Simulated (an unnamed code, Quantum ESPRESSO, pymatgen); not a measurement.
# Which functional reproduces the cell of HfMo2?

The experiment: a structure determination of HfMo2 (Metallofizika (Akad. Nauk Ukraiskoi SSR, Inst. Metallofiziki) 46 84 1973; from the Crystallography Open Database) gives coordinates of symmetry Fd-3m and, in the standard setting, a = 7.5500 Å; the temperature isn't stated. Of 3 other database entries left by a screen for date, conditions and known doubts (one for each paper, copies merged, outliers from papers on other subjects dropped), 2 agree within 0.3 % on the edges; their volumes differ by -0.2 to +1.1 %. The edges are given to two decimals, so volume errors under about 0.2 % aren't resolved. The calculations give a static lattice, without the thermal and zero-point expansion that the measured cell holds, so a cell somewhat smaller than measured can be the better one. How near does each level of theory come, and at what cost?

Program: the unnamed code. Level of theory: plane-wave DFT, scalar-relativistic, without spin-orbit coupling; levels PBEsol, LDA, r2SCAN, r2SCAN+rVV10 and PBEsol-D3(BJ), program as each step says. Results are calculated unless marked as measured.

Most raw output is cut from this account.

**1. The structure**

It takes space group Fd-3m (No. 227, cubic). Conventional cell: a = 7.550 Å, b = 7.550 Å, c = 7.550 Å, α = 90.00°, β = 90.00°, γ = 90.00°. Nearest to Hf lie 12 Mo at 3.13 Å and 4 Hf at 3.27 Å. Mo has 6 Mo at 2.67 Å and 6 Hf at 3.13 Å nearest. Farther neighbours are not listed.

Coordinates:

```cif
data_structure
_symmetry_space_group_name_H-M 'Fd-3m:1'
_symmetry_Int_Tables_number 227
_cell_length_a 7.5500
_cell_length_b 7.5500
_cell_length_c 7.5500
_cell_angle_alpha 90.000
_cell_angle_beta 90.000
_cell_angle_gamma 90.000
_cell_volume 430.37
loop_
_atom_site_label
_atom_site_type_symbol
_atom_site_symmetry_multiplicity
_atom_site_Wyckoff_symbol
_atom_site_fract_x
_atom_site_fract_y
_atom_site_fract_z
_atom_site_occupancy
Hf1 Hf 8 b 0.00000 0.00000 0.50000 1
Mo1 Mo 16 c 0.12500 0.12500 0.12500 1
```

**2. PBEsol, the base run**

The work starts with PBEsol at the base settings of this series. The cutoff is 420 eV.

The input, input.yaml:

```yaml
crystal:
  lattice:
    - [0.0, 3.775, 3.775]
    - [3.775, 0.0, 3.775]
    - [3.775, 3.775, 0.0]
  atoms:
    - { symbol: Hf, position: [0.0, 0.0, 0.0] }
    - { symbol: Hf, position: [0.25, 0.25, 0.25] }
    - { symbol: Mo, position: [0.625, 0.625, 0.625] }
    - { symbol: Mo, position: [0.125, 0.625, 0.625] }
    - { symbol: Mo, position: [0.625, 0.625, 0.125] }
    - { symbol: Mo, position: [0.625, 0.125, 0.625] }
kpoints:
  mp_grid: { grid: [8, 8, 8] }
scf:
  occupations: { method: fermi_dirac, width: 0.05 }
hamiltonian:
  xc: pbesol
  pseudopotentials: { kind: paw, paw: { folder: soft_1 }, xc_functional: pbe }
relax:
  f_tol: 0.01
  max_steps: 60
  cell: { stress_tol: 0.02 }
output:
  forces: true
  stress: true
  write_density: true
  write_potential: true
  elf: true
  volumetric_format: npy
```

Launch:

```bash
dft run input.yaml --threads 4 --pin off --max-ram 10240MiB --backend cpu --events-out ev --progress --plain --runs-dir out
```

It took 16 s on 4 threads of Arm Neoverse V2, shared host; peak memory 0.58 GiB; 61 s of CPU time.

The PAW files were generated with PBE; the program regenerates their frozen core and local potential for this functional.

Relaxation path:

| step | energy less that of the first step (eV) | largest force component (eV/Å) | pressure (GPa) | volume (Å³) |
| --- | --- | --- | --- | --- |
| 1 | 0.0000 | 0.0000 | -4.68 | 107.59 |
| 2 | 0.1047 | 0.0000 | 10.34 | 100.54 |
| 3 | -0.0369 | 0.0000 | -0.32 | 105.29 |
| 4 | -0.0371 | 0.0000 | 0.01 | 105.13 |
| 5* | -0.0366 | 0.0000 | 0.01 | 105.13 |

Relaxation steps marked * repeat the geometry before them on a plane-wave basis chosen anew for their cell, so energy and pressure can jump there. Relaxation step 2 was tried and not accepted.

Forces are held to the 48 operations that the run works with; a distortion that breaks them can't arise in this run.

| conventional cell, symmetrised | before | after | change |
| --- | --- | --- | --- |
| a (Å) | 7.550 | 7.492 | -0.8 % |
| b (Å) | 7.550 | 7.492 | -0.8 % |
| c (Å) | 7.550 | 7.492 | -0.8 % |
| volume (Å³/atom) | 17.93 | 17.52 | -2.3 % |

Final coordinates:

```
Hf Mo
1.0
     0.00000    3.74595    3.74595
     3.74595    0.00000    3.74595
     3.74595    3.74595    0.00000
Hf Mo
2 4
Direct
  0.00000 0.00000 0.00000
  0.25000 0.25000 0.25000
  0.62500 0.62500 0.62500
  0.12500 0.62500 0.62500
  0.62500 0.62500 0.12500
  0.62500 0.12500 0.62500
```

Conventional cell: a = 7.4919 Å (-0.77 %); volume 17.521 Å³ an atom.

PBEsol: volume error -2.3 %.

Electrostatic potential energy in the ac plane of a cell with a along [110], b along [-110] and c along [001] of the cube at fractional y = 0.000, with atoms of Hf and Mo within 0.2 Å of it. With pseudopotentials it is smooth inside the atoms' cores, unlike the true potential.

Ten even steps from '_' (-49 eV) to '@' (21 eV), each cell a mean:
```
@@@@@@@@@@@@@@@@@@@@@@@@@@@@@@@@@@@@@@@@@@@@@@@@@@@@@@@@@@@@
@@@@@@@@@@@@@@@@@@@@@@@@@@@@@@@@@@@@@@@@@@@@@@@@@@@@@@@@@@@@
@@@@@@@@@@%%##**##%%@@@@@@@@@@@@@@@@@@@@%%##**##%%@@@@@@@@@@
@@@@@@@@@@##++++++**%%@@@@@@@@@@@@@@@@@@##++++++**%%@@@@@@@@
@@@@@@@@%%**++**++++##@@@@@@@@@@@@@@@@%%**++**++++##@@@@@@@@
@@@@@@@@%%**++****++##@@@@@@@@@@@@@@@@%%**++****++##@@@@@@@@
@@@@@@@@@@##++++++**%%@@@@@@@@@@@@@@@@@@##++++++**%%@@@@@@@@
##%%@@@@@@%%##**##%%@@@@@@%%####%%@@@@@@%%##**##%%@@@@@@%%##
++++##@@@@@@@@@@@@@@@@@@%%**++++++##@@@@@@@@@@@@@@@@@@%%**++
**++**%%@@@@@@@@@@@@@@@@##++++**++**%%@@@@@@@@@@@@@@@@##++++
##++**%%@@@@@@@@@@@@@@@@##++**##++**%%@@@@@@@@@@@@@@@@##++**
++++**@@@@@@@@@@@@@@@@@@%%++++++++**@@@@@@@@@@@@@@@@@@%%++++
****%%@@@@@@@@@@@@@@@@@@@@##******%%@@@@@@@@@@@@@@@@@@@@##**
%%@@@@@@@@@@@@@@@@@@@@@@@@@@%%%%@@@@@@@@@@@@@@@@@@@@@@@@@@%%
@@@@@@@@@@@@@@@@@@@@@@@@@@@@@@@@@@@@@@@@@@@@@@@@@@@@@@@@@@@@
@@@@%%####%%@@@@@@%%######@@@@@@@@%%####%%@@@@@@%%######@@@@
@@%%==::::==%%@@%%**--::--**@@@@%%==::::==%%@@%%**--::--**@@
@@**..____::**@@%%==______==%%@@**..____::**@@%%==______==%%
%%**..____..**@@%%--______--%%%%**..____..**@@%%--______--%%
@@##--....--##@@%%++::__::++%%@@##--....--##@@%%++::__::++%%
@@@@##++++##@@@@@@%%**++**%%@@@@@@##++++##@@@@@@%%**++**%%@@
```
Columns run along a (10.6 Å; values clipped at the 3rd and 97th percentile), rows up along c (7.5 Å), edges of the conventional cell, whose origin can differ from the input's. Atoms in or near the plane, at fractional coordinates: Hf at (0.00, 0.50), Hf at (0.50, 0.50), Hf at (0.25, 0.75), Hf at (0.75, 0.75), Mo at (0.12, 0.12), Mo at (0.62, 0.12), Mo at (0.38, 0.12), Mo at (0.88, 0.12).

ELF in the ac plane of a cell with a along [110], b along [-110] and c along [001] of the cube at fractional y = 0.000, with atoms of Hf and Mo within 0.2 Å of it. It is the smooth field of the valence electrons, not physical close to the nuclei.

Values, 11 rows by 16 columns, each cell a mean:
```
0.37 0.38 0.30 0.27 0.28 0.27 0.37 0.38 0.37 0.38 0.30 0.27 0.28 0.27 0.37 0.38
0.31 0.45 0.27 0.41 0.49 0.25 0.44 0.34 0.31 0.45 0.27 0.41 0.49 0.25 0.44 0.34
0.45 0.45 0.26 0.78 0.83 0.38 0.37 0.46 0.45 0.45 0.26 0.78 0.83 0.38 0.37 0.46
0.27 0.28 0.18 0.57 0.65 0.23 0.26 0.27 0.27 0.28 0.18 0.57 0.65 0.23 0.26 0.27
0.64 0.24 0.25 0.27 0.26 0.28 0.17 0.56 0.64 0.24 0.25 0.27 0.26 0.28 0.17 0.56
0.83 0.38 0.37 0.47 0.45 0.45 0.27 0.78 0.83 0.38 0.37 0.47 0.45 0.45 0.27 0.78
0.49 0.24 0.45 0.34 0.31 0.45 0.27 0.43 0.49 0.24 0.45 0.34 0.31 0.45 0.27 0.43
0.28 0.28 0.38 0.37 0.38 0.39 0.30 0.26 0.28 0.28 0.38 0.37 0.38 0.39 0.30 0.26
0.33 0.45 0.50 0.34 0.34 0.45 0.50 0.34 0.33 0.45 0.50 0.34 0.34 0.45 0.50 0.34
0.32 0.63 0.60 0.41 0.32 0.63 0.60 0.41 0.32 0.63 0.60 0.41 0.32 0.63 0.60 0.41
0.35 0.46 0.51 0.32 0.34 0.46 0.51 0.32 0.35 0.46 0.51 0.32 0.34 0.46 0.51 0.32
```
Columns run along a (10.6 Å), rows up along c (7.5 Å), edges of the conventional cell, whose origin can differ from the input's. Atoms in or near the plane, at fractional coordinates: Hf at (0.00, 0.50), Hf at (0.50, 0.50), Hf at (0.25, 0.75), Hf at (0.75, 0.75), Mo at (0.12, 0.12), Mo at (0.62, 0.12), Mo at (0.38, 0.12), Mo at (0.88, 0.12).

**3. LDA**

The local density approximation comes next; it usually gives cells that are too small.

input.yaml, as its differences from that of step 2:

```diff
@@ -17,3 +17,3 @@
 hamiltonian:
-  xc: pbesol
+  xc: lda
   pseudopotentials: { kind: paw, paw: { folder: soft_1 }, xc_functional: pbe }
@@ -26,5 +26 @@
   stress: true
-  write_density: true
-  write_potential: true
-  elf: true
-  volumetric_format: npy
```

It took 17 s on 4 threads; peak memory 0.55 GiB.

Conventional cell: a = 7.4387 Å (-1.47 %); volume 17.150 Å³ an atom.

LDA: volume error -4.4 %, against -2.3 % for PBEsol; the edges move by 0.71 % at most.

**4. r2SCAN**

One rung up, r2SCAN tells covalent, metallic and weak bonds apart. The cutoff is 500 eV.

input.yaml, as its differences from that of step 3:

```diff
@@ -17,4 +17,4 @@
 hamiltonian:
-  xc: lda
-  pseudopotentials: { kind: paw, paw: { folder: soft_1 }, xc_functional: pbe }
+  xc: r2scan
+  pseudopotentials: { kind: paw, paw: { folder: soft_1 } }
 relax:
```

Run time: 22 s. Hardware: 4 threads; peak memory 0.85 GiB.

The PAW files were generated with PBE; the program regenerates their frozen core for this functional.

Conventional cell: a = 7.5461 Å (-0.05 %); volume 17.904 Å³ an atom.

r2SCAN: volume error -0.2 %, against -2.3 % for PBEsol; the edges move by 0.72 % at most.

**5. PBEsol (QE, GBRV)**

PBEsol is run once more in Quantum ESPRESSO, as an independent check.

The input, pw.in:

```
&control
  calculation = 'vc-relax'
  pseudo_dir = './'
  outdir = './tmp'
  disk_io = 'none'
  tstress = .true.
  tprnfor = .true.
  forc_conv_thr = 3.89e-04
  etot_conv_thr = 1.0e-4
  nstep = 60
/
&system
  ibrav = 0
  nat = 6
  ntyp = 2
  ecutwfc = 40
  ecutrho = 240
  occupations = 'smearing'
  smearing = 'fd'
  degauss = 0.00367
/
&electrons
  conv_thr = 3.0e-08
  mixing_beta = 0.4
  electron_maxstep = 120
/
&ions
/
&cell
  press_conv_thr = 0.15
/
ATOMIC_SPECIES
  Hf 178.490 hf_pbesol_v1.uspp.F.UPF
  Mo 95.950 mo_pbesol_v1.uspp.F.UPF
CELL_PARAMETERS angstrom
  0.00000000 3.77500000 3.77500000
  3.77500000 0.00000000 3.77500000
  3.77500000 3.77500000 0.00000000
ATOMIC_POSITIONS crystal
  Hf 0.00000000 0.00000000 0.00000000
  Hf 0.25000000 0.25000000 0.25000000
  Mo 0.62500000 0.62500000 0.62500000
  Mo 0.12500000 0.62500000 0.62500000
  Mo 0.62500000 0.62500000 0.12500000
  Mo 0.62500000 0.12500000 0.62500000
K_POINTS automatic
  8 8 8 0 0 0
```

Launch:

```bash
OMP_NUM_THREADS=1 mpirun -n 4 pw.x -nk 4 -in pw.in > pw.x.log
```

Conventional cell: a = 7.4857 Å (-0.85 %); volume 17.478 Å³ an atom.

PBEsol (QE, GBRV): volume error -2.5 %, against -2.3 % for PBEsol; the edges move by 0.08 % at most.

**6. r2SCAN+rVV10**

A dispersion term is added to r2SCAN, to see how much it pulls the cell in. rVV10 is a nonlocal functional of the density, not a sum over atom pairs. The cutoff is 500 eV.

input.yaml, as its differences from that of step 4:

```diff
@@ -19,2 +19,3 @@
   pseudopotentials: { kind: paw, paw: { folder: soft_1 } }
+  dispersion: rvv10
 relax:
```

Launch:

```bash
dft run input.yaml --threads 4 --pin off --max-ram 10240MiB --backend cpu --events-out ev --progress --plain --runs-dir out
```

Wall time 28 s (4 threads); peak memory 1 GiB; 1.8 min of CPU time.

Conventional cell: a = 7.5263 Å (-0.31 %); volume 17.764 Å³ an atom.

r2SCAN+rVV10: volume error -0.9 %, against -0.2 % for r2SCAN; the edges move by 0.26 % at most.

**7. PBEsol-D3(BJ)**

A dispersion term is added to PBEsol, to see how much it pulls the cell in.

input.yaml, as its differences from that of step 6:

```diff
@@ -17,5 +17,5 @@
 hamiltonian:
-  xc: r2scan
-  pseudopotentials: { kind: paw, paw: { folder: soft_1 } }
-  dispersion: rvv10
+  xc: pbesol
+  pseudopotentials: { kind: paw, paw: { folder: soft_1 }, xc_functional: pbe }
+  dispersion: d3bj
 relax:
```

Wall time 18 s (4 threads); peak memory 0.57 GiB; 69 s of CPU time.

Conventional cell: a = 7.4225 Å (-1.69 %); volume 17.039 Å³ an atom.

PBEsol-D3(BJ): volume error -5.0 %, against -2.3 % for PBEsol; the edges move by 0.93 % at most.

**8. All runs together**

| run | Δa (%) | ΔV (%) | wall time |
| --- | --- | --- | --- |
| PBEsol | -0.77 | -2.3 | 16 s |
| LDA | -1.47 | -4.4 | 17 s |
| r2SCAN | -0.05 | -0.2 | 22 s |
| PBEsol (QE, GBRV) | -0.85 | -2.5 | – |
| r2SCAN+rVV10 | -0.31 | -0.9 | 28 s |
| PBEsol-D3(BJ) | -1.69 | -5.0 | 18 s |

The unnamed code times are on 4 threads of Arm Neoverse V2, shared host.

**9. Summary of results**

```yaml
measured_volume: 17.932 Å³ an atom
range_over_the_levels_shown_base_settings: -5.0 to -0.2 %
a_r2scan: 7.5461 Å (measured 7.5500 Å)
```

In words: Among the levels shown here at base settings, second runs of a level in another program or with other potentials apart, nearest the measured volume is r2SCAN (-0.2 %) and furthest PBEsol-D3(BJ) (-5.0 %). Thermal and zero-point motion add to the measured volume, from a few tenths of a percent in stiff or open networks to a few percent in soft salts, soft metals and crystals of the lightest elements, and a static lattice lacks it, so the fair target lies somewhat below the measured value, by an amount that wasn't calculated. The other entries differ from the reference by up to 1.1 % in volume. The order among levels that lie close together is therefore not settled, and convergence was looked at for the base level at most. PBEsol adds 2.1 points of volume to LDA, and both lie below the measurement. Dispersion changes the volume by -0.8 points in r2SCAN+rVV10 and -2.7 points in PBEsol-D3(BJ). Pairwise terms ignore metallic screening; in a metal they tend to overbind, and a gain from them may be a cancelling of errors. PBEsol (QE, GBRV) lands -0.2 points from the PBEsol run in the unnamed code; its own cutoff and mesh weren't tested. No run shown here has spin-orbit coupling, which can matter for elements this heavy. Among the unnamed-code levels shown, wall times run from 16 s (PBEsol) to 28 s (r2SCAN+rVV10); they depend on the number of relaxation steps and on a shared host as well as on the functional. The series held 16 more runs that this account leaves out, of which 6 used unsound settings on purpose. A further level at base settings is among them, so «nearest», «furthest» and the ranges hold for the levels shown alone.

[Logs are printed without paths, hosts, clocks, repeated set-up lines and the standing remarks that a program may print on its own settings, such as how far it seeks lower states.]

[Hosts, paths, dates, database ids (printed as entryN), source tags and the programs' standing remarks are cut or masked in the printed files.]

[Quantum ESPRESSO's closing line is left out.]

[This study's Quantum ESPRESSO runs used version 7.5.]
